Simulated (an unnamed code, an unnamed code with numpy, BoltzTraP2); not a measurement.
# AlN: deformation potentials from strained cells, part 2 of 2

What does a small strain do to the gap and valleys of AlN?

unnamed code; DFT PBEsol, scalar-relativistic, plane waves, PAW.

So far. Step 7 (Strained cell: along z, -0.5 %): The run ends at a pressure of 2.38 GPa.

## 8. Strained cell: shear along [111], +0.5 % (continued)

From the run's Fermi level; bands 1 to 4 are filled. Levels at the listed points:

```csv
k1,k2,k3,band 2 (eV),band 3 (eV),band 4 (eV),band 5 (eV),band 6 (eV),band 7 (eV)
0,0.5,0.5,-6.562,-3.478,-3.333,1.573,6.869,12.23
0.5,0,0.5,-6.562,-3.478,-3.333,1.573,6.869,12.23
0.5,0.5,0,-6.562,-3.478,-3.333,1.573,6.869,12.23
0,0,0,-1.706,-1.573,-1.573,2.492,10.6,10.98
```

The relaxation ends 0.4 meV an atom lower, with a largest force component of 0.0015 eV/Å.

## 9. Strained cell: shear along [111], -0.5 %

The same strain reversed: the difference of the two runs gives the linear term.

The cell differs from the one that the last finished run ended in (a 3.104 → 3.073 Å, b 3.104 → 3.073 Å, c 3.104 → 3.073 Å, α 59.3 → 60.7°, β 59.3 → 60.7°, γ 59.3 → 60.7°).

Input file input.yaml:

```yaml
crystal:
  lattice:
    - [-0.02183994, 2.17307403, 2.17307403]
    - [2.17307403, -0.02183994, 2.17307403]
    - [2.17307403, 2.17307403, -0.02183994]
  atoms:
    - { symbol: Al, position: [0.0, 0.0, 0.0] }
    - { symbol: "N", position: [0.25, 0.25, 0.25] }
kpoints:
  mp_grid: { grid: [8, 8, 8] }
hamiltonian:
  xc: pbesol
scf:
  occupations: { method: gaussian, width: 0.01 }
  n_extra_bands: 8
output:
  forces: true
  stress: true
  eigenvalues: true
  eigenstates:
    kpoints: [[0.0, 0.5, 0.5], [0.5, 0.0, 0.5], [0.5, 0.5, 0.0], [0.0, 0.0, 0.0]]
  write_potential: true
  volumetric_format: npy
relax:
  adjacent_minimum: "off"
  f_tol: 0.002
  max_steps: 30
```

Command:

```sh
dft run input.yaml --threads 4 --pin off --max-ram 9216MiB --backend cpu --events-out ev --progress --plain --runs-dir out
```

Numbers of over 12 decimals in the logs are rounded to 6 here.

What it wrote:

```text
[...]
Crystal: 2 atoms, lattice volume = 20.833 Å³
Basis set: ecut = 420 eV, 411 PW (Γ), exchange–correlation on 48×48×48 points (8 copies of the dense FFT grid, shifted against one another)
Bands: 12, of which v1, the nominal top of the filled ones, is band 4 counted from 1 (3 counted from 0)
Symmetry: 6 space group operations
[...]
k-point 64: bands = [-5.9369, 1.0282, 6.3186, 6.3186, 14.0354, 16.6398, 17.7381, 17.7381, ... 4 higher]
--- Relaxed structure (4 steps of the walk, 4 accepted, 0 SCFs on fresh bases) ---
  F+E_penalty+E_count = -905.90955356 eV   max|allowed force component| = 1.610e-3 eV/Å
  atoms:
    - { symbol: Al, position: [-0.000736328, -0.000736328, -0.000736328] }
    - { symbol: N, position: [0.250736, 0.250736, 0.250736] }
[key lines of the parts left out:]
SCF converged after 6 iterations
Free energy (F): -905.909554 eV
Fermi energy:    8.513260 eV
P = ⅓ Tr σ = 1.3642 GPa (13.642 kbar)
```

Run time: 2.4 s. Hardware: 4 threads of Arm Neoverse V1, shared host; peak memory 0.29 GiB.

From the run's Fermi level; bands 1 to 4 are filled. Levels at the listed points:

```csv
k1,k2,k3,band 2 (eV),band 3 (eV),band 4 (eV),band 5 (eV),band 6 (eV),band 7 (eV)
0,0.5,0.5,-6.583,-3.5,-3.352,1.553,6.848,12.21
0.5,0,0.5,-6.583,-3.5,-3.352,1.553,6.848,12.21
0.5,0.5,0,-6.583,-3.5,-3.352,1.553,6.848,12.21
0,0,0,-1.681,-1.681,-1.553,2.472,10.7,10.7
```

The relaxation ends 0.5 meV an atom lower, with a largest force component of 0.0016 eV/Å.

## 10. Deformation potentials

Levels of different cells share no zero. Differences between bands need none; single edges are taken against the potential at the nuclei.

This step: DFT PBEsol, scalar-relativistic, plane waves, PAW (unnamed code with numpy post-processing).

Numbers from this step:

```
bulk modulus                            : 205.5 GPa
conduction volume potential             : 2.686 eV, from the electrostatic potential at the nuclei
valence volume potential                : 3.186 eV, from the electrostatic potential at the nuclei
C11                                     : 290.5 GPa
C12                                     : 162.6 GPa
C44                                     : 180.2 GPa
shear deformation potential b           : -1.383 eV (Bir-Pikus, valence band at Γ)
shear deformation potential d           : -5.035 eV (Bir-Pikus, valence band at Γ)
Ξu of the X valleys                     : 4.602 eV, Herring-Vogt Xi_u of that conduction valley
effective acoustic potentials           : 4.15, 7.21 eV, electrons and holes, as the scattering model takes them: the volume part, with a shear part where a uniaxial potential or b and d were obtained; below cubic symmetry the r.m.s. over the strain directions that were run, each counted once
volume deformation potential of the gap : -0.5 eV, dE_gap/dlnV
pressure coefficient of the gap         : 2.4 meV/GPa
```

Central differences at +-0.005; hydro per unit volume strain; trig: xy = yz = xz; mean over a degenerate set; potential at the nuclei: smooth potential under a Gaussian of 0.2 Å, mean over atoms; neither reference gives absolute potentials. Deformation, by row:

```csv
strain,band,point,kx (Å⁻¹),ky (Å⁻¹),kz (Å⁻¹),"dE/d(strain), from the electrostatic potential at the nuclei (eV)",the same from the deepest semicore band (eV),lowest branch less the mean (eV),highest branch less the mean (eV)
hydro,conduction,X,-1.438,0,0,2.686,-,-,-
hydro,valence,Γ,0,0,0,3.186,-,0,0
zz,conduction,X,-1.438,0,0,1.149,-,-,-
zz,conduction,X,0,0,-1.438,5.751,-,-,-
zz,valence,Γ,0,0,0,3.184,-,-2.767,1.383
trig,conduction,X,-1.438,0,0,-0.003,-,-,-
trig,valence,Γ,0,0,0,0,-,-17.44,8.722
```

One per cent more volume, by uniform scaling, moves the gap of 3.20 eV by -5 meV.

## 11. Outcome

```yaml
bulk_modulus: 205.5 GPa
conduction_volume_potential: 2.686 eV, from the electrostatic potential at the nuclei
valence_volume_potential: 3.186 eV, from the electrostatic potential at the nuclei
c11: 290.5 GPa
c12: 162.6 GPa
c44: 180.2 GPa
shear_deformation_potential_b: -1.383 eV (Bir-Pikus, valence band at Γ)
shear_deformation_potential_d: -5.035 eV (Bir-Pikus, valence band at Γ)
u_of_the_x_valleys: 4.602 eV, Herring-Vogt Xi_u of that conduction valley
effective_acoustic_potentials: 4.15, 7.21 eV, electrons and holes, as the scattering model takes them: the volume part, with a shear part where a uniaxial potential or b and d were obtained; below cubic symmetry the r.m.s. over the strain directions that were run, each counted once
volume_deformation_potential_of_the_gap: -0.5 eV, dE_gap/dlnV
pressure_coefficient_of_the_gap: 2.4 meV/GPa
```

In words: The gap changes by -0.50 eV per unit of uniform volume strain, and by 2 meV per GPa of hydrostatic pressure. Uniform shrinking of the cell opens the gap. A stretch along a cube axis splits the equivalent conduction valleys, which repopulates them and changes the conductivity mass. Differences between bands need no reference. Shifts of a single edge depend on the reference, and the one used here is not absolute. The cell is held at the given size, where this functional leaves a pressure of 1.3 GPa; gaps, masses and elastic constants belong to that cell. Without spin–orbit coupling the valence top is threefold; the coupling would split off one band and change the heavy-hole masses.

[Launcher and loader lines and one remark on files are left out of these logs.]

[Logs are printed without paths, hosts, clocks, repeated set-up lines and the standing remarks that a program may print on its own settings, such as how far it seeks lower states.]

[Hosts, paths, dates, database ids (printed as entryN), source tags and the programs' standing remarks are cut or masked in the printed files.]
